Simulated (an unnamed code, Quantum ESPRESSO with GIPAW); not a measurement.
# From a shielding tensor to span, skew and asymmetry: 43Ca in CaCl2

A GIPAW calculation (PBEsol, plane-wave PAW, Quantum ESPRESSO with GIPAW in a patched development version; no macroscopic shape term) gives this shielding tensor, in ppm and Cartesian axes, for one Ca site of CaCl2 (atom 1; CaCl5; site symmetry m):

```
   1016.68        0.00      -31.39
      0.00      945.71        0.00
    -19.49        0.00     1012.25
```

The cell is the Pnma form of a database entry, atoms relaxed, static and at 0 K.

Reference lines, from the same functional and files: 43Ca: δ = (1119 − σ) / 1.205, zero at aqueous Ca2+, fitted to 4 measured values, from CaCrO4, Ca(OH)2, CaSO4·2H2O and CaO, with a scatter of 3.1 ppm r.m.s. (this compound left out), with σ taken with the shape term of a sphere (6.3 ppm here). Kinds of site that fitted badly were split off after the misses were seen, so the scatter is that of the points kept.

**Task.** Find the isotropic shielding, the principal values, span and skew, and the reduced anisotropy and asymmetry, and turn them into shifts.

1. The isotropic value is a third of the trace: (1016.68 + 945.71 + 1012.25) / 3 = 991.5 ppm.

2. Line positions depend to first order on the symmetric part alone, (σ + σᵀ)/2. The antisymmetric part, at most 6.0 ppm here, drops out. Less the isotropic value, the symmetric part is

```
     25.13        0.00      -25.44
      0.00      -45.84        0.00
    -25.44        0.00       20.70
```

3. For this traceless matrix D, let p = tr(D²)/6 = 742.6 and q = det(D)/2 = 2907. With φ = arccos(q / p^(3/2)) / 3 = 27.25°, the eigenvalues are 2√p cos(φ + 120°·m): 48.5, -2.6 and -45.8. So σ11 = 945.7, σ22 = 988.9 and σ33 = 1040.0 ppm.

4. Span Ω = σ33 − σ11 = 94.3 ppm. Skew κ = 3(σ_iso − σ22)/Ω = 0.08.

5. In the Haeberlen order, zz is the value farthest from σ_iso (1040.0), yy the nearest (988.9). The reduced anisotropy is σ_zz − σ_iso = 48.5 ppm and η = (σ_yy − σ_xx)/(σ_zz − σ_iso) = 0.89.

6. On the shift scale δ = (1119 − σ − 6.3) / 1.205: δ_iso = 100.4 ppm, δ11 = 138.5, δ22 = 102.6, δ33 = 60.2 ppm. From the shielding alone, a static powder pattern of a rigid site has its edges at δ11 and δ33 and its peak at δ22; the quadrupolar coupling of this nucleus reshapes it and can swamp it. The line's scatter, 3.1 ppm, is the least error to expect on δ_iso. The slope was fitted to isotropic values, so its use on principal values is an assumption. The sphere's term is a rough estimate taken as isotropic; its anisotropy can move the principal values by a few ppm, most in hexagonal and trigonal cells, where this build's susceptibility is unreliable.

Measured cost of this study's runs, whether or not they are used above (PBEsol, CaCl2, 12 atoms, k-mesh 2×3×2, cutoff 55 Ry), all on 4 MPI ranks of AMD EPYC 7R43 (Zen 3), shared host:

| program | run | wall time |
| --- | --- | --- |
| Quantum ESPRESSO's pw.x | SCF | 1.9 min |
| Quantum ESPRESSO's gipaw.x | NMR shieldings | 6.4 min |

Each time is that of one step. Some steps read the files of earlier runs, which need not all be listed here.

[Banner, clock, file and message-heading lines were taken out of the pw.x and gipaw.x logs.]

[Logs are printed without paths, hosts, clocks, repeated set-up lines and the standing remarks that a program may print on its own settings, such as how far it seeks lower states.]

[Hosts, paths, dates, database ids (printed as entryN), source tags and the programs' standing remarks are cut or masked in the printed files.]

[This study's Quantum ESPRESSO runs used a patched development version (8.0dev).]
